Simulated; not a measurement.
## Cu_i (void) in ZnS (F-43m), charge 0

Aim: the structure, spin and electronic states of Cu_i (void) in ZnS (F-43m) with charge 0. The model is a cell of 54 host atoms with 1 Cu put in.

Main program and level: unnamed code; plane-wave PAW DFT, r2SCAN; relaxation and single points of a defect supercell.

## Step 1: The starting structure

The cell holds 55 atoms: 27 Zn, 27 S and 1 Cu. Its edges and angles: a = 11.435 Å, b = 11.435 Å, c = 11.435 Å, α = 60.0°, β = 60.0°, γ = 60.0°. It derives from ZnS (space group F-43m). Nearest the centre at fractional (0.083, 0.750, 0.750): Cu55 at 0.00 Å, Zn17 at 2.33 Å, Zn13 at 2.33 Å, Zn5 at 2.33 Å, Zn35 at 2.33 Å, S52 at 2.70 Å, S48 at 2.70 Å, S54 at 2.70 Å.

Screening for the image-charge correction: ε∞ = 6.09, ε0 = 9.21, computed on the host (DFPT, PBEsol, on the r2SCAN cell), and a cell off the functional's own equilibrium shifts the ionic part.

The cell's shortest repeat is 11.4 Å.

The run is spin-polarised, with the moment locked to 1 μB.

## Step 2: Relaxing the atoms, r2SCAN

Random displacements of about 0.05 Å break the site symmetry at the start, so that the relaxation can reach a distorted minimum if there is one. Forces are taken at one point at (¼, ¼, ¼). The electron count is odd, so at least one spin is unpaired; this run locks the moment at 1 μB.

Contents of q0_M1.relax/input.yaml:

```yaml
crystal:
  lattice:
    - [0.0, 8.08548368, 8.08548368]
    - [8.08548368, 0.0, 8.08548368]
    - [8.08548368, 8.08548368, 0.0]
  atoms:
    - { symbol: Zn, position: [0.0, 0.0, 0.0] }
    - { symbol: S, position: [0.25, 0.25, 0.25] }
    - { symbol: Zn, position: [0.0, 0.0, 0.33333333] }
    - { symbol: S, position: [0.25, 0.25, 0.58333333] }
    - { symbol: Zn, position: [0.0, 0.0, 0.66666667] }
    - { symbol: S, position: [0.25, 0.25, 0.91666667] }
    - { symbol: Zn, position: [0.0, 0.33333333, 0.0] }
    - { symbol: S, position: [0.25, 0.58333333, 0.25] }
    - { symbol: Zn, position: [0.0, 0.33333333, 0.33333333] }
    - { symbol: S, position: [0.25, 0.58333333, 0.58333333] }
    - { symbol: Zn, position: [0.0, 0.33333333, 0.66666667] }
    - { symbol: S, position: [0.25, 0.58333333, 0.91666667] }
    - { symbol: Zn, position: [0.0, 0.66666667, 0.0] }
    - { symbol: S, position: [0.25, 0.91666667, 0.25] }
    - { symbol: Zn, position: [0.0, 0.66666667, 0.33333333] }
    - { symbol: S, position: [0.25, 0.91666667, 0.58333333] }
    - { symbol: Zn, position: [0.0, 0.66666667, 0.66666667] }
    - { symbol: S, position: [0.25, 0.91666667, 0.91666667] }
    - { symbol: Zn, position: [0.33333333, 0.0, 0.0] }
    - { symbol: S, position: [0.58333333, 0.25, 0.25] }
    - { symbol: Zn, position: [0.33333333, 0.0, 0.33333333] }
    - { symbol: S, position: [0.58333333, 0.25, 0.58333333] }
    - { symbol: Zn, position: [0.33333333, 0.0, 0.66666667] }
    - { symbol: S, position: [0.58333333, 0.25, 0.91666667] }
    - { symbol: Zn, position: [0.33333333, 0.33333333, 0.0] }
    - { symbol: S, position: [0.58333333, 0.58333333, 0.25] }
    - { symbol: Zn, position: [0.33333333, 0.33333333, 0.33333333] }
    - { symbol: S, position: [0.58333333, 0.58333333, 0.58333333] }
    - { symbol: Zn, position: [0.33333333, 0.33333333, 0.66666667] }
    - { symbol: S, position: [0.58333333, 0.58333333, 0.91666667] }
    - { symbol: Zn, position: [0.33333333, 0.66666667, 0.0] }
    - { symbol: S, position: [0.58333333, 0.91666667, 0.25] }
    - { symbol: Zn, position: [0.33333333, 0.66666667, 0.33333333] }
    - { symbol: S, position: [0.58333333, 0.91666667, 0.58333333] }
    - { symbol: Zn, position: [0.33333333, 0.66666667, 0.66666667] }
    - { symbol: S, position: [0.58333333, 0.91666667, 0.91666667] }
    - { symbol: Zn, position: [0.66666667, 0.0, 0.0] }
    - { symbol: S, position: [0.91666667, 0.25, 0.25] }
    - { symbol: Zn, position: [0.66666667, 0.0, 0.33333333] }
    - { symbol: S, position: [0.91666667, 0.25, 0.58333333] }
    - { symbol: Zn, position: [0.66666667, 0.0, 0.66666667] }
    - { symbol: S, position: [0.91666667, 0.25, 0.91666667] }
    - { symbol: Zn, position: [0.66666667, 0.33333333, 0.0] }
    - { symbol: S, position: [0.91666667, 0.58333333, 0.25] }
    - { symbol: Zn, position: [0.66666667, 0.33333333, 0.33333333] }
    - { symbol: S, position: [0.91666667, 0.58333333, 0.58333333] }
    - { symbol: Zn, position: [0.66666667, 0.33333333, 0.66666667] }
    - { symbol: S, position: [0.91666667, 0.58333333, 0.91666667] }
    - { symbol: Zn, position: [0.66666667, 0.66666667, 0.0] }
    - { symbol: S, position: [0.91666667, 0.91666667, 0.25] }
    - { symbol: Zn, position: [0.66666667, 0.66666667, 0.33333333] }
    - { symbol: S, position: [0.91666667, 0.91666667, 0.58333333] }
    - { symbol: Zn, position: [0.66666667, 0.66666667, 0.66666667] }
    - { symbol: S, position: [0.91666667, 0.91666667, 0.91666667] }
    - { symbol: Cu, position: [0.083333, 0.75, 0.75] }
  host:
    repeats: [3, 3, 3]
    atoms:
      - { symbol: Zn, position: [0.0, 0.0, 0.0] }
      - { symbol: S, position: [0.75, 0.75, 0.75] }
basis:
  ecutwfc: 500
  xc_grid: 2
hamiltonian:
  xc: r2scan
  pseudopotentials: { kind: paw, paw: { folder: soft_1 } }
kpoints:
  mp_grid: { grid: [1, 1, 1], shift: [0.25, 0.25, 0.25] }
magnetization:
  spin_polarized: true
  initial_magnetization: 1
  spin_locking: { lock_magnetization: hard }
scf:
  occupations: { method: fixed }
  max_iter: 60
output:
  forces: true
  charged_corrections:
    epsilon: 6.09
    static_epsilon: 9.21
    defect_position: [0.083333, 0.75, 0.75]
relax:
  f_tol: 0.02
  max_steps: 80
  random_displacement: { amplitude: 0.05, seed: 9427 }
checkpoint:
  write: "../q0_M1.relax.run"
  compress: false
  write_wavefunctions: true
  write_every: 100000
```

Launch:

```bash
$ dft run input.yaml --threads 4 --pin off --max-ram 15073MiB --backend cpu --events-out ev --progress --plain --runs-dir out
```

Numbers of over 12 decimals in the logs are rounded to 6 here.

The log of the run:

```text
[... repeated set-up lines and file paths are left out, and long positions are rounded to six places ...]
Warning: This run holds its total moment fixed (magnetization.spin_locking.lock_magnetization: hard) and mixes its density by anderson or broyden (scf.mixing.algorithm, typed or taken by auto). [...]
Engine: dft, aarch64-unknown-linux-gnu
Pseudopotentials: kind: paw
Pseudopotential: Zn, paw, valence charge 12, recommended cutoff 500 eV (meta_gga), soft_1/Zn.paw
Pseudopotential: S, paw, valence charge 6, recommended cutoff 500 eV (meta_gga), soft_1/S.paw
Pseudopotential: Cu, paw, valence charge 19, recommended cutoff 500 eV (meta_gga), soft_1/Cu.paw
Functional definition: r2SCAN
  parameter k0 = 0.174
  parameter k1 = 0.065
  parameter a1 = 4.9479
  exchange = r2scan_x(k0 = k0, k1 = k1, a1 = a1)
  correlation = r2scan_c
Crystal: 55 atoms, lattice volume = 1057.178 Å³
Basis set: ecut = 500 eV, 26813 PW (Γ), exchange–correlation on 180×180×180 points (8 copies of the dense FFT grid, shifted against one another)
Bands: 308, of which v1, the nominal top of the filled ones, is band 253 counted from 1 (252 counted from 0)
Symmetry: 1 space group operations
k-points: 1
Non-local potential: Zn, projectors of the file, l = 0: 2, l = 1: 2, l = 2: 3, l = 3: 1
Non-local potential: S, projectors of the file, l = 0: 2, l = 1: 2, l = 2: 1
Non-local potential: Cu, projectors of the file, l = 0: 3, l = 1: 2, l = 2: 3, l = 3: 1
PAW form: soft (Blöchl's): semilocal exchange-correlation on the pseudo side does not see the compensation charge
PAW frozen core: Zn, regenerated for the run's functional (the file was generated under x = pbe(κ = 0.804, μ = 0.219515), c = pbe(β = 0.066725))
PAW frozen core: S, regenerated for the run's functional (the file was generated under x = pbe(κ = 0.804, μ = 0.219515), c = pbe(β = 0.066725))
PAW frozen core: Cu, regenerated for the run's functional (the file was generated under x = pbe(κ = 0.804, μ = 0.219515), c = pbe(β = 0.066725))
PAW one-centre angular grid: Zn, 590 points (default); XC on 160 Gauss nodes
PAW one-centre angular grid: S, 302 points (default); XC on 160 Gauss nodes
PAW one-centre angular grid: Cu, 590 points (default); XC on 160 Gauss nodes
Initial density: superposition of atomic densities (chi_scale 0.1, normalization cell, long waves kept (reshape's long-wave potential 0.04 eV rms))
Starting moments: Σ|m| = 1 μB on 55 of 55 sites
Initial wavefunctions: pseudopotential atomic-orbital guess
Functional: x = r2scan, c = r2scan; τ floored in thin density (d = 2e-4 eV/Å³)
SCF iter   1: F=—  HF=-120929.374514 eV  |F-HF|=—  |Δ(HF+E_count)|=         —  Δρ=3.01e-2 (↑2.80e-2 ↓3.01e-2)  dr2=2.11e1  dr2_τ=1.09e-1  dr2_m=1.91e-2  M=1.000 μB ∫|m|=1.001 μB  β_m=1.20  ethr=3.10e-3  ⟨swp⟩=5.0  Hψ=2264  notcnv=0  defer=100
preconditioner: auto → Resta (q_TF=auto, 2.412 Å⁻¹)  ε∞=5.6  [insulator: Δε(μ)=0.700 eV  Ē_g=11.907 eV  n_scr=258 (ndim 8)  ℏωp=25.5 eV  f_vac=0.000  ε∞_Penn≈5.6]
spin=Collinear: Resta preconditioning applied to the charge; magnetization (m = ρ↑ − ρ↓) channel mixes plain (no charge-response kernel on spin).
SCF iter   2: F=—  HF=-120927.422252 eV  |F-HF|=—  |Δ(HF+E_count)|=    1.95e0  Δρ=1.59e-2 (↑1.59e-2 ↓1.57e-2)  dr2=6.58e0  dr2_τ=1.51e-2  dr2_m=1.90e-3  M=1.000 μB ∫|m|=1.065 μB  β_m=1.20  ethr=3.10e-3  ⟨swp⟩=2.0  Hψ=1187  notcnv=0  defer=105  κ⁻¹=1.0e0(r=1)
SCF iter   3: F=—  HF=-120927.198625 eV  |F-HF|=—  |Δ(HF+E_count)|=   2.24e-1  Δρ=9.33e-3 (↑9.28e-3 ↓9.33e-3)  dr2=2.76e0  dr2_τ=6.92e-3  dr2_m=2.98e-4  M=1.000 μB ∫|m|=1.102 μB  β_m=1.20  ethr=1.30e-3  ⟨swp⟩=2.0  Hψ=1183  notcnv=0  defer=107  κ⁻¹=1.8e-1(r=2)
SCF iter   4: F=—  HF=-120927.131514 eV  |F-HF|=—  |Δ(HF+E_count)|=   6.71e-2  Δρ=3.61e-3 (↑3.61e-3 ↓3.53e-3)  dr2=4.86e-1  dr2_τ=1.71e-3  dr2_m=4.53e-4  M=1.000 μB ∫|m|=1.129 μB  β_m=1.20  ethr=5.46e-4  ⟨swp⟩=2.5  Hψ=813  notcnv=0  defer=107  κ⁻¹=1.6e-2(r=3)
SCF iter   5: F=—  HF=-120927.233610 eV  |F-HF|=—  |Δ(HF+E_count)|=   1.02e-1  Δρ=2.21e-3 (↑1.85e-3 ↓2.21e-3)  dr2=1.18e-1  dr2_τ=4.78e-4  dr2_m=5.41e-4  M=1.000 μB ∫|m|=1.108 μB  β_m=1.20  ethr=9.62e-5  ⟨swp⟩=2.0  Hψ=1123  notcnv=0  defer=107  κ⁻¹=1.1e-3(r=4)
SCF iter   6: F=—  HF=-120927.234485 eV  |F-HF|=—  |Δ(HF+E_count)|=   8.75e-4  Δρ=1.06e-3 (↑1.06e-3 ↓9.04e-4)  dr2=2.82e-2  dr2_τ=8.97e-5  dr2_m=1.45e-4  M=1.000 μB ∫|m|=1.111 μB  β_m=1.20  ethr=2.34e-5  ⟨swp⟩=3.0  Hψ=585  notcnv=0  defer=107  κ⁻¹=8.2e-4(r=5)
SCF iter   7: F=—  HF=-120927.228879 eV  |F-HF|=—  |Δ(HF+E_count)|=   5.61e-3  Δρ=4.58e-4 (↑4.58e-4 ↓4.58e-4)  dr2=5.81e-3  dr2_τ=2.65e-5  dr2_m=8.08e-6  M=1.000 μB ∫|m|=1.113 μB  β_m=1.20  ethr=5.59e-6  ⟨swp⟩=3.0  Hψ=967  notcnv=0  defer=107  κ⁻¹=9.6e-5(r=6)
SCF iter   8: F=—  HF=-120927.231068 eV  |F-HF|=—  |Δ(HF+E_count)|=   2.19e-3  Δρ=3.46e-4 (↑3.35e-4 ↓3.46e-4)  dr2=3.11e-3  dr2_τ=1.12e-5  dr2_m=3.47e-6  M=1.000 μB ∫|m|=1.112 μB  β_m=1.20  ethr=1.15e-6  ⟨swp⟩=2.0  Hψ=707  notcnv=0  defer=107  κ⁻¹=2.5e-5(r=7)
SCF iter   9: F=—  HF=-120927.233649 eV  |F-HF|=—  |Δ(HF+E_count)|=   2.58e-3  Δρ=1.58e-4 (↑1.58e-4 ↓1.44e-4)  dr2=6.44e-4  dr2_τ=1.95e-6  dr2_m=1.21e-6  M=1.000 μB ∫|m|=1.112 μB  β_m=1.20  ethr=6.15e-7  ⟨swp⟩=2.0  Hψ=1025  notcnv=0  defer=107  κ⁻¹=1.1e-6(r=8)
SCF iter  10: F=—  HF=-120927.233536 eV  |F-HF|=—  |Δ(HF+E_count)|=   1.13e-4  Δρ=1.43e-4 (↑1.41e-4 ↓1.43e-4)  dr2=5.52e-4  dr2_τ=1.55e-6  dr2_m=1.82e-7  M=1.000 μB ∫|m|=1.112 μB  β_m=1.20  ethr=1.27e-7  ⟨swp⟩=2.0  Hψ=560  notcnv=0  defer=107  κ⁻¹=2.0e-6(r=8)
SCF iter  11: F=—  HF=-120927.233342 eV  |F-HF|=—  |Δ(HF+E_count)|=   1.94e-4  Δρ=5.37e-5 (↑4.68e-5 ↓5.37e-5)  dr2=5.07e-5  dr2_τ=2.47e-7  dr2_m=2.62e-7  M=1.000 μB ∫|m|=1.112 μB  β_m=1.20  ethr=1.09e-7  ⟨swp⟩=2.0  Hψ=959  notcnv=0  defer=107  κ⁻¹=1.5e-6(r=8)
SCF iter  12: F=—  HF=-120927.233363 eV  |F-HF|=—  |Δ(HF+E_count)|=   2.14e-5  Δρ=2.41e-5 (↑2.41e-5 ↓2.04e-5)  dr2=1.19e-5  dr2_τ=4.07e-8  dr2_m=7.51e-8  M=1.000 μB ∫|m|=1.112 μB  β_m=1.20  ethr=1.00e-8  ⟨swp⟩=2.0  Hψ=957  notcnv=0  defer=107  κ⁻¹=1.4e-6(r=8)
SCF iter  13: F=-120927.233368 eV  HF=-120927.233371 eV  |F-HF|=2.97e-6  |Δ(HF+E_count)|=   7.51e-6  Δρ=1.59e-5 (↑1.33e-5 ↓1.59e-5)  dr2=5.27e-6  dr2_τ=4.95e-8  dr2_m=2.79e-8  M=1.000 μB ∫|m|=1.112 μB  ethr=1.98e-9  ⟨swp⟩=4.0  Hψ=2077  notcnv=0
SCF 1 converged in 13 iterations: F = -120927.233368 eV  dr2 = 5.27e-6
  greatest PAW one-centre occupation: 1.002 electrons in one spin orbital (limit 2), on the Cu atom at site 54 (counted from 0), in its partial waves of l = 0
[...]
relax step  13: F+E_penalty+E_count = -120928.62404538 eV  Δ(F+E_penalty+E_count) = -3.636e-2 eV  max|allowed force component| = 9.232e-2 eV/Å  Δτ_max = 0.1950 Å  (10 SCF iters, dr2 threshold 4.88e-6 eV, accepted)
relax step  14: F+E_penalty+E_count = -120928.65201293 eV  Δ(F+E_penalty+E_count) = -2.797e-2 eV  max|allowed force component| = 5.097e-2 eV/Å  Δτ_max = 0.1923 Å  (9 SCF iters, dr2 threshold 8.01e-6 eV, accepted)
relax step  15: F+E_penalty+E_count = -120928.64847025 eV  Δ(F+E_penalty+E_count) = +3.543e-3 eV  max|allowed force component| = 1.525e-1 eV/Å  Δτ_max = 0.1969 Å  (10 SCF iters, dr2 threshold 7.92e-7 eV, rejected (line search))
relax step  16: F+E_penalty+E_count = -120928.66267105 eV  Δ(F+E_penalty+E_count) = -1.066e-2 eV  max|allowed force component| = 3.015e-2 eV/Å  Δτ_max = 0.0984 Å  (11 SCF iters, accepted)
relax step  17: F+E_penalty+E_count = -120928.66329633 eV  Δ(F+E_penalty+E_count) = -6.253e-4 eV  max|allowed force component| = 3.609e-2 eV/Å  Δτ_max = 0.0835 Å  (11 SCF iters, accepted)
relax step  18: F+E_penalty+E_count = -120928.66330274 eV  Δ(F+E_penalty+E_count) = -6.409e-6 eV  max|allowed force component| = 4.427e-2 eV/Å  Δτ_max = 0.0232 Å  (10 SCF iters, dr2 threshold 4.56e-7 eV, accepted)
relax step  19: F+E_penalty+E_count = -120928.66443374 eV  Δ(F+E_penalty+E_count) = -1.131e-3 eV  max|allowed force component| = 9.262e-3 eV/Å  Δτ_max = 0.0084 Å  (7 SCF iters, dr2 threshold 1.96e-6 eV, accepted)
iter 1 solved again at ethr=5.67e-11 eV; its pass at ethr=3.10e-3 eV (dr2=2.86e-7 eV) is discarded
SCF iter   1: F=—  HF=-120928.664434 eV  |F-HF|=—  |Δ(HF+E_count)|=         —  Δρ=2.27e-6 (↑2.26e-6 ↓2.27e-6)  dr2=2.85e-7  dr2_τ=7.91e-10  dr2_m=6.57e-10  M=1.000 μB ∫|m|=1.108 μB  β_m=1.20  ethr=5.67e-11  ⟨swp⟩=1.0  Hψ=1574  notcnv=0  defer=106
SCF iter   2: F=—  HF=-120928.664434 eV  |F-HF|=—  |Δ(HF+E_count)|=   3.13e-8  Δρ=1.70e-6 (↑1.67e-6 ↓1.70e-6)  dr2=1.66e-7  dr2_τ=4.29e-10  dr2_m=3.07e-11  M=1.000 μB ∫|m|=1.108 μB  β_m=1.20  ethr=5.65e-11  ⟨swp⟩=1.5  Hψ=516  notcnv=0  defer=106  κ⁻¹=1.0e0(r=1)
SCF iter   3: F=-120928.664434 eV  HF=-120928.664434 eV  |F-HF|=3.68e-9  |Δ(HF+E_count)|=   5.76e-8  Δρ=5.92e-7 (↑5.32e-7 ↓5.92e-7)  dr2=2.25e-8  dr2_τ=1.03e-10  dr2_m=1.22e-10  M=1.000 μB ∫|m|=1.108 μB  ethr=1.98e-11  ⟨swp⟩=4.0  Hψ=2071  notcnv=0
SCF 20 converged in 3 iterations: F = -120928.664434 eV  dr2 = 2.25e-8
relax step  20: F+E_penalty+E_count = -120928.66443384 eV  Δ(F+E_penalty+E_count) = -1.069e-7 eV  max|allowed force component| = 9.216e-3 eV/Å  Δτ_max = 0.0000 Å  (3 SCF iters, accepted)
NSCF: frozen V_eff on 1 k-points
the band table was solved once a step of the walk had ended and its energy, with any forces and stress, was formed, with the checks that follow a solve (2661 applications of the Hamiltonian). They found nothing against the state; [...]
iter 1 solved again at ethr=4.46e-12 eV; its pass at ethr=3.10e-3 eV (dr2=2.25e-8 eV) is discarded
SCF iter   1: F=—  HF=-120928.664434 eV  |F-HF|=—  |Δ(HF+E_count)|=         —  Δρ=5.92e-7 (↑5.33e-7 ↓5.92e-7)  dr2=2.25e-8  dr2_τ=1.03e-10  dr2_m=1.22e-10  M=1.000 μB ∫|m|=1.108 μB  β_m=1.20  ethr=4.46e-12  ⟨swp⟩=2.0  Hψ=2215  notcnv=0
SCF iter   2: F=-120928.664434 eV  HF=-120928.664434 eV  |F-HF|=2.59e-9  |Δ(HF+E_count)|=   2.94e-9  Δρ=4.45e-7 (↑4.43e-7 ↓4.45e-7)  dr2=1.54e-8  dr2_τ=3.33e-11  dr2_m=5.60e-12  M=1.000 μB ∫|m|=1.108 μB  ethr=4.45e-12  ⟨swp⟩=2.0  Hψ=1129  notcnv=0
SCF 21 converged in 2 iterations: F = -120928.664434 eV  dr2 = 1.54e-8
NSCF: frozen V_eff on 1 k-points
the band table was solved once a step of the walk had ended and its energy, with any forces and stress, was formed, with the checks that follow a solve (1857 applications of the Hamiltonian). They found nothing against the state; [...]
SCF converged after 2 iterations
Stability not checked: this state was not tested for a lower state beside it, because the mixer in use, unlike msr1, does not test its closes by its own steps (another_mixer; see scf.mixing.algorithm and scf.lower_state_search)
Magnetization: 1.0000 μB (253.0000 up, 252.0000 down)
Absolute magnetization: 1.1311 μB (∫|ρ↑−ρ↓|, with the PAW one-centre terms)
Spin contamination: 0.0011 ħ² per cell (⟨S²⟩ above its minimum at these occupations)
Per-site moments (μB) at R_I (Å): [(0.00224116, 0.954053), (0.013173, 0.955673), (0.00300364, 0.958929), [... 52 left out ...]
Free energy (F): -120928.664434 eV
Harris-Foulkes:  -120928.664434 eV  (|F-HF|=2.59e-9)
Internal energy: -120928.664434 eV  (E = F + TS)
E sigma→0 (E₀):  -120928.664434 eV
Fermi energy:    8.743087 (↑ 8.743087, ↓ 5.925303) eV
--- Per-component energies (eV) ---
  E_band       = -490.855450
  E_kinetic    = 7076.621996
  E_local      = -68644.635777  (includes V_loc(G=0)·N_el)
  E_nonlocal   = 24153.596576
  E_hartree    = 26738.650625
  E_xc         = -4222.355985
  E_vxc        = -3888.060125  (∫ρ·V_xc dr)
  E_paw        = -70241.415305  (= ΣΔE_a)
  E_vpaw       = -12855.419417  (= ΣTr[D̂ρ^β])
  E_aug_tail   = 0.002291  (compensation charges beyond the density's cutoff)
  E_vtau       = 189.736673  (kinetic-family band-sum trace: ∫τ·v_τ [+ j·A + Jᵃ·Aᵃ] dr)
  E_ewald      = -35780.933392
  E_core_change = -8.195463  (= ΣΔE_core)
  E_smearing   = -0.000000  (= −TS)
  E_closure    = 0.000000  (closes the sum)
  Σ components = -120928.664434   (vs F -120928.664434, Δ=0.00e0)
--- Forces (eV/Å), atoms counted from 1 ---
  atom   1  Zn     0.00066371     0.00160483     0.00265764
  atom   2  S      0.00212963     0.00028363    -0.00105723
  [... 2 atoms left out ...]
  atom   5  Zn     0.00072121    -0.00608326     0.00189000
  [... 4 atoms left out ...]
  atom  10  S     -0.00249075    -0.00169348    -0.00207099
  [... 2 atoms left out ...]
  atom  13  Zn    -0.00134165     0.00259199    -0.00485091
  [... 2 atoms left out ...]
  atom  16  S     -0.00047164    -0.00226702     0.00832831
  atom  17  Zn    -0.00057110     0.00082311     0.00030225
  [... 17 atoms left out ...]
  atom  35  Zn    -0.00478033     0.00156625    -0.00140905
  [... 12 atoms left out ...]
  atom  48  S     -0.00190548    -0.00178684    -0.00222601
  [... 3 atoms left out ...]
  atom  52  S     -0.00174177    -0.00165567    -0.00192757
  [... 1 atom left out ...]
  atom  54  S      0.00920887    -0.00193721    -0.00098423
  atom  55  Cu     0.00119329     0.00184073     0.00137216
  max |Σ_I F_I| component: 8.78e-4 eV/Å
--- Band table (eV) ---
  k-point 0 ↑: bands = ["-108.9761", "-64.8439", "-64.8387", "-64.8385", [... 300 left out ...] "13.0501", "13.0504", "13.1449", "13.1450"]
  k-point 0 ↓: bands = ["-108.9974", "-64.8623", "-64.8570", "-64.8567", [... 300 left out ...] "13.0814", "13.0816", "13.1701", "13.1702"]
--- Relaxed structure (20 steps of the walk, 19 accepted, 0 SCFs on fresh bases) ---
  F+E_penalty+E_count = -120928.66443384 eV   max|allowed force component| = 9.216e-3 eV/Å
  atoms:
    - { symbol: Zn, position: [-0.006225, 0.002436, 0.002401] }
    - { symbol: S, position: [0.248340, 0.248828, 0.248945] }
    [... 2 atoms left out ...]
    - { symbol: Zn, position: [-0.004122, 0.001592, 0.662030] }
    [... 4 atoms left out ...]
    - { symbol: S, position: [0.248775, 0.581766, 0.581750] }
    [... 2 atoms left out ...]
    - { symbol: Zn, position: [-0.004090, 0.662002, 0.001574] }
    [... 2 atoms left out ...]
    - { symbol: S, position: [0.251189, 0.917348, 0.576417] }
    - { symbol: Zn, position: [-0.001191, 0.665053, 0.665006] }
    [... 17 atoms left out ...]
    - { symbol: Zn, position: [0.335394, 0.662020, 0.662074] }
    [... 12 atoms left out ...]
    - { symbol: S, position: [0.915568, 0.581762, 0.914960] }
    [... 3 atoms left out ...]
    - { symbol: S, position: [0.915558, 0.915002, 0.581737] }
    [... 1 atom left out ...]
    - { symbol: S, position: [0.910322, 0.917317, 0.917326] }
    - { symbol: Cu, position: [0.165423, 0.831250, 0.831503] }
```

It took 23 min on 4 threads of Arm Neoverse V1, shared host; peak memory 5.1 GiB.

(Continued in part 2 of 2.)

[Logs are printed without paths, hosts, clocks, repeated set-up lines and the standing remarks that a program may print on its own settings, such as how far it seeks lower states.]

[Hosts, paths, dates, database ids (printed as entryN), source tags and the programs' standing remarks are cut or masked in the printed files.]

[A defect's name tells the site on which it was built; relaxed atoms can leave that site.]

[For some hosts the program warned that the k-mesh of the response run may be too coarse for force constants and the static dielectric constant; such warnings are not shown here.]
